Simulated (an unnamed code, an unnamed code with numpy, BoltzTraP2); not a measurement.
# MgO (Periclase): polar coupling, polarons and model mobilities

Estimate the carrier mobilities of MgO (Periclase) from masses, dielectric constants, phonons and deformation potentials.

Main program and level: unnamed code; DFT PBEsol, scalar-relativistic, plane waves, PAW.

Experimental background.

For MgO, rocksalt (wedged single crystal slab, 295 K), “Infrared Optical Properties of Ferropericlase (Mg1-xFexO): Experiment and Theory” (2007, arxiv:0704.2267) gives, by infrared reflectance, oscillator fit: ε∞ (high-frequency dielectric constant) 2.95 ± 0.1; infrared mode (TO phonon at Gamma (T1u)) 396.5 cm⁻¹.

Most raw output is cut from this account.

The database entry behind the starting cell differs from later determinations by our own check (about 0.1 % long), so it need not match the best structure at ambient conditions.

## Step 1: The structure

It takes space group Fm-3m (No. 225, cubic). Conventional cell: a = 4.217 Å, b = 4.217 Å, c = 4.217 Å, α = 90.00°, β = 90.00°, γ = 90.00°. Nearest to Mg lie 6 O at 2.11 Å. O has 6 Mg at 2.11 Å nearest. Farther neighbours and most contacts between anions are not listed.

## Step 2: The cell as tabulated

The cell keeps its given size, so that the results do not carry the functional's error in volume. Symmetry or small forces leave the ions in place.

input.yaml reads:

```yaml
crystal:
  lattice:
    - [0.0, 2.1085, 2.1085]
    - [2.1085, 0.0, 2.1085]
    - [2.1085, 2.1085, 0.0]
  atoms:
    - { symbol: Mg, position: [0.0, 0.0, 0.0] }
    - { symbol: O, position: [0.5, 0.5, 0.5] }
kpoints:
  mp_grid: { grid: [10, 10, 10] }
hamiltonian:
  xc: pbesol
scf:
  occupations: { method: gaussian, width: 0.02 }
output:
  forces: true
  stress: true
  eigenvalues: true
  populations: true
  write_density: true
  write_potential: true
  elf: true
  volumetric_format: npy
```

Run with:

```sh
dft run input.yaml --threads 4 --pin off --max-ram 9216MiB --backend cpu --events-out ev --progress --plain --runs-dir out
```

Run time: 0.42 s. Hardware: 4 threads of Arm Neoverse V2, shared host; peak memory 0.26 GiB; 1.2 s of CPU time.

Numbers from this step:

```
free energy                         : -2475.8714 eV
pressure                            : -0.3211 GPa
energy per atom                     : -1237.9357 eV
volume per atom                     : 9.374 Å³
VBM k                               : 0, 0, 0
CBM k                               : 0, 0, 0
gap on the ground-state mesh        : 4.600 eV
direct gap on the ground-state mesh : 4.600 eV
```

At this level the gap is 4.60 eV on the k-mesh of the self-consistent run, which can miss the band edges.

## Step 3: Effective masses

The curvature is taken from levels at small steps around each extremum, in 13 directions and at two step lengths.

input.yaml, the sections that differ from step 2:

```yaml
scf:
  occupations: { method: gaussian, width: 0.01 }
  n_extra_bands: 8
output:
  eigenvalues: true
  eigenstates:
    kpoints:
      - [0.0, 0.0, 0.0]
      - [0.0, 0.002684626, 0.002684626]
      - [0.002684626, 0.0, 0.002684626]
      - [0.002684626, 0.002684626, 0.0]
      - [0.001898317, 0.001898317, 0.003796634]
      - [-0.001898317, 0.001898317, 0.0]
      - [0.001898317, 0.003796634, 0.001898317]
      - [-0.001898317, 0.0, 0.001898317]
      [... 98 more points cut here ...]
checkpoint:
  read: start.run
  write: ck
  compress: false
  write_wavefunctions: false
  write_every: 100000
# crystal, kpoints, hamiltonian: as in step 2
```

Wall time 0.66 s (4 threads); peak memory 0.25 GiB.

This step gave:

* gap: 4.600 eV
* least direct gap at the extrema: 4.600 eV

Principal masses from central differences at 0.008 and 0.03 1/Å; none where several bands meet, where no mass tensor could be fitted or where the gap at the point is too small for a parabola. Band extrema:

```
      band  point  k1  k2  k3  valleys in the zone  degeneracy  E - E_VBM (eV)  direct gap there (eV)  m1 (m_e)  m2 (m_e)  m3 (m_e)  DOS mass of one valley (m_e)  conductivity mass (m_e)  non-parabolicity (1/eV)
conduction      Γ   0   0   0                    1           1             4.6                    4.6      0.34      0.34      0.34                          0.34                     0.34                        -
   valence      Γ   0   0   0                    1           3               0                    4.6         -         -         -                             -                        -                        -
```

The refined gap is 4.600 eV, within a few meV of the value on the ground-state mesh. The valence top is threefold here, which spin–orbit coupling would split.

## Step 4: Deformation potentials

Levels of different cells share no zero. Differences between bands need none; single edges are taken against the potential at the nuclei and a deep semicore band.

This step: DFT PBEsol, scalar-relativistic, plane waves, PAW (unnamed code with numpy post-processing).

This step gave:

| Item | Value |
| --- | --- |
| bulk modulus | 156.1 GPa |
| conduction volume potential | -6.088 eV, from the deepest semicore band |
| valence volume potential | 3.494 eV, from the deepest semicore band |
| C11 | 289.7 GPa |
| C12 | 89 GPa |
| C44 | 144 GPa |
| shear deformation potential b | 0.73 eV (Bir-Pikus, valence band at Γ) |
| shear deformation potential d | -4.314 eV (Bir-Pikus, valence band at Γ) |
| effective acoustic potentials | 6.09, 6.12 eV, electrons and holes, as the scattering model takes them: the volume part, with a shear part where a uniaxial potential or b and d were obtained; below cubic symmetry the r.m.s. over the strain directions that were run, each counted once |
| volume deformation potential of the gap | -9.581 eV, dE_gap/dlnV |
| pressure coefficient of the gap | 61.4 meV/GPa |

Central differences at +-0.005; hydro per unit volume strain; trig: xy = yz = xz; mean over a degenerate set; potential at the nuclei: smooth potential under a Gaussian of 0.2 Å, mean over atoms; neither reference gives absolute potentials. Deformation, by row:

```
strain        band  point  kx (Å⁻¹)  ky (Å⁻¹)  kz (Å⁻¹)  dE/d(strain), from the electrostatic potential at the nuclei (eV)  the same from the deepest semicore band (eV)  lowest branch less the mean (eV)  highest branch less the mean (eV)
 hydro  conduction      Γ         0         0         0                                                             -7.936                                        -6.088                                 -                                  -
 hydro     valence      Γ         0         0         0                                                              1.645                                         3.494                                 0                                  0
    zz  conduction      Γ         0         0         0                                                             -7.941                                        -6.086                                 -                                  -
    zz     valence      Γ         0         0         0                                                              1.639                                         3.495                             -0.73                              1.459
  trig  conduction      Γ         0         0         0                                                             -0.017                                        -0.019                                 -                                  -
  trig     valence      Γ         0         0         0                                                              0.005                                         0.004                            -14.95                              7.473
```

One per cent more volume, by uniform scaling, moves the gap of 4.60 eV by -96 meV.

## Step 5: Linear response at Γ

The response to fields and displacements at Γ gives ε∞, the Born charges and the optical modes.

This step: DFT PBEsol, scalar-relativistic, plane waves, PAW (unnamed code).

input.yaml, the sections that differ from step 3:

```yaml
scf:
  occupations: { method: fixed }
output:
  eigenvalues: true
phonons:
  method: dfpt
  dielectric: true
  rigid_motions: translations
# crystal, kpoints, hamiltonian: as in step 3
# checkpoint: removed
```

Wall time 2.8 s (4 threads); peak memory 0.33 GiB.

Numbers from this step:

```
Γ frequencies : 0, 0, 0, 385.7, 385.7, 385.7 cm⁻¹ (negative: imaginary), no LO-TO term
point group   : m-3m
```

ε∞:

```
3.25 0.00 0.00
0.00 3.25 0.00
0.00 0.00 3.25
```

ε₀ (ions relaxed, fixed cell):

```
10.43  0.00  0.00
 0.00 10.43  0.00
 0.00  0.00 10.43
```

Born charge (rows field, columns displacement) (e), principal values of the symmetric part by kind of site:

```
atom  atoms with these values    low  middle   high   mean
 Mg1                        1   1.98    1.98   1.98   1.98
  O2                        1  -1.98   -1.98  -1.98  -1.98
```

In full for Mg1:

```
1.98 0.00 0.00
0.00 1.98 0.00
0.00 0.00 1.98
```

Transverse modes. Infrared lines, with heights relative to the strongest:

```
position (cm⁻¹)  label  IR intensity ((D/A)^2/amu), degenerate modes summed, relative
            386    T1u                                                            100
```

No LO-TO term; unit eigenvectors of the mass-weighted matrix. The modes at Γ (shares of kinetic energy by element, %):

```
mode  frequency (cm⁻¹)  symmetry  Mg %  O %
   1               0.0       T1u    60   40
   2               0.0       T1u    60   40
   3               0.0       T1u    60   40
   4             385.7       T1u    40   60
   5             385.7       T1u    40   60
   6             385.7       T1u    40   60
```

Displacements in mode 5 (385.7 cm⁻¹), the largest set to 1:
```
Mg1  0.00  0.00 -0.66
O2   0.00  0.00  1.00
```

The ions raise the dielectric constant from 3.25 to 10.4, as means over the axes. At Γ itself the modes leave out the LO-TO term; with it the longitudinal polar modes lie above their transverse partners.

## Step 6: Polaron and mobility models

The masses and dielectric data now enter closed formulas: Feynman's polaron for polar coupling, and, with the potentials and the stiffness, relaxation times for acoustic, polar and impurity scattering.

This step: DFT PBEsol, scalar-relativistic, plane waves, PAW (unnamed code with numpy post-processing).

This step gave:

```
electron hydrogenic level : 42.5 meV, effective-mass donor or acceptor, conductivity mass and static constant
electron bohr radius      : 16.2 Å
```

Parabolic valleys; elastic rates added, polar scattering with in-scattering (Rode's ladder). Electrons at 300 K, model:

```
n = N_ionised (cm^-3)  mobility (cm²/Vs)  |S| (uV/K)  conductivity (S/cm)  power factor (uW/cm K²)
              1.00e15                341         908               0.0546                   0.0451
              1.00e16                334         711                0.535                     0.27
              1.00e17                298         517                 4.78                     1.28
              1.00e18                209         327                 33.5                     3.59
              1.00e19                112         138                  180                     3.44
              1.00e20               80.2          41                 1290                     2.17
```

Isotropic Froehlich model, one effective LO mode; binding, v, w, mass and radius near 0 K, while the mobility takes v and w at 300 K. Polarons, by row:

```
 carrier  Froehlich alpha  alpha hw (meV)  Feynman binding energy (meV)     v     w  model mass v²/w² (band masses)  radius (Å)  Hellwarth mobility at 300 K (cm²/Vs)
electron             1.56             133                           137  3.13  2.74                            1.31          23                                  91.3
    hole              4.2             359                           386   3.7  2.27                            2.66        4.84                                  2.49
```

300 K, model. The mobility, electron, mobility by carriers:

```
carriers (cm^-3)  mobility, electron, mobility (cm²/Vs)
          1.0e15                                    341
          1.0e16                                    334
          1.0e17                                    298
          1.0e18                                    209
          1.0e19                                    112
          1.0e20                                   80.2
```

Models at n = N_ionised = 1e16 cm^-3; no intervalley or optical deformation scattering. The electron mobility by temperature; values in cm²/Vs:

```
temperature (K)  Hellwarth polaron  acoustic  polar optical  impurity  total
            100              27200     41200          3.0e5     11700   7150
            150               1430     22400          11300     18600   4370
            200                348     14600           2120     26200   1580
            300               91.3      7930            361     42800    334
            400               48.4      5150            138     61200    133
            500               33.5      3690           75.9     81000   73.8
            700               22.1      2230           38.1     1.2e5   37.3
```

Models at n = N_ionised = 1e16 cm^-3; no intervalley or optical deformation scattering. Table of hole mobility, Hellwarth polaron by temperature:

```
temperature (K)  hole mobility, Hellwarth polaron (cm²/Vs)
            100                                        749
            150                                       39.5
            200                                       9.66
            300                                       2.49
            400                                       1.31
            500                                      0.917
            700                                      0.637
```

Formulas: α = (e²/4πε₀ħ)(1/ε∞ − 1/ε₀)√(m/2ħω) with the density-of-states mass of one valley; Feynman's variational v and w at temperature (Ōsaka), with Hellwarth's mobility on the conductivity mass; acoustic rate ∝ D² kT g(E)/C; Brooks–Herring impurities; elastic rates added at each energy, and the polar term solved with its in-scattering on Rode's ladder of energies E ± ħω; hydrogenic level 13.6 eV · m/ε₀² on the conductivity mass. The relaxation-time rows were computed again from the same inputs, since a first pass had left out the in-scattering and read low.

The models took:

| Property | Result |
| --- | --- |
| masses from | DFT PBEsol, scalar-relativistic, plane waves, PAW  |
| coupling from | DFT PBEsol, scalar-relativistic, plane waves, PAW  |
| ε∞ | 3.248  |
| ε static | 10.43  |
| LO energy | 85.68 meV, effective (Hellwarth-Biaggio B) |
| longitudinal modulus | 324.7 GPa |
| potential reference | deepest semicore band  |
| electron DOS mass | 0.34 m_e, one valley and band |
| electron conductivity mass | 0.34 m_e |
| electron valleys or bands | 1  |
| electron deformation potential | 6.09 eV (0.5 at least) |
| hole DOS mass | 2.47 m_e, one valley and band |
| hole conductivity mass | 2.25 m_e |
| hole valleys or bands | 3  |

## Step 7: Summary of results

```yaml
electron_polaron: α = 1.56, binding 137 meV, Hellwarth mobility (polar modes) 91.3 cm²/Vs at 300 K
hole_polaron: α = 4.2, binding 386 meV, Hellwarth mobility (polar modes) 2.49 cm²/Vs at 300 K
electron_mobility_model_300_k_1e17_cm_minus3: 298 cm²/Vs
electron_hydrogenic_level: 42.5 meV, effective-mass donor or acceptor, conductivity mass and static constant
electron_bohr_radius: 16.2 Å
```

What this shows: The relaxation-time mobilities include in-scattering, computed again from the inputs after a first pass without it. Both carriers couple with intermediate strength, and form large polarons of raised mass. No relaxation-time mobility is given for the hole: its polar coupling is too strong for a scattering picture. The continuum model cannot tell whether a carrier traps itself on a few atoms, as holes do in many halides and oxides. Two models stand side by side: the polaron model dresses the carrier and counts polar modes alone, while the relaxation-time model keeps the bare mass and adds acoustic and impurity scattering, so their mobilities need not agree. Hellwarth's formula also reads low where kT is well under the phonon energy, by about 3kT/2ħω. For electrons at 300 K and 1e16 cm⁻³ the polar optical scattering limits the model's mobility. These are closed-form models on parabolic, isotropic bands, good for trends. They leave out intervalley, optical deformation and piezoelectric scattering, so where polar coupling is weak the mobilities can be several times too high, for holes up to ten times. Semilocal functionals usually give gaps that are too small, and light masses that are too light along with them. Without spin–orbit coupling the valence top is threefold; the coupling would split off one band and change the heavy-hole masses. Heavy hole masses rest on level differences of a few meV, which the changing plane-wave count disturbs at this cutoff; they can be off by a quarter.

Calculation against experiment:

| quantity | measured | PBEsol |
| --- | --- | --- |
| ε∞ (mean of the tensor) | 2.95 | 3.25 (+10.1 %) |
| infrared mode, TO phonon at Gamma (T1u) (cm⁻¹) | 396.5 | 386 (-2.7 %) |

Measured values from arxiv:0704.2267 (2007).

Verdict: The ε∞ is off by +10.1 %: fair agreement. The infrared mode is off by -2.7 %: good agreement. The grades are ours: good and fair within 7 and 18 % for the ε∞ and 3 and 7 % for the infrared mode. Zero-point motion and thermal motion (measured at up to 295 K) are not in the computed infrared mode.

[Launcher and loader lines and one remark on files are left out of these logs.]

[Logs are printed without paths, hosts, clocks, repeated set-up lines and the standing remarks that a program may print on its own settings, such as how far it seeks lower states.]

[Hosts, paths, dates, database ids (printed as entryN), source tags and the programs' standing remarks are cut or masked in the printed files.]
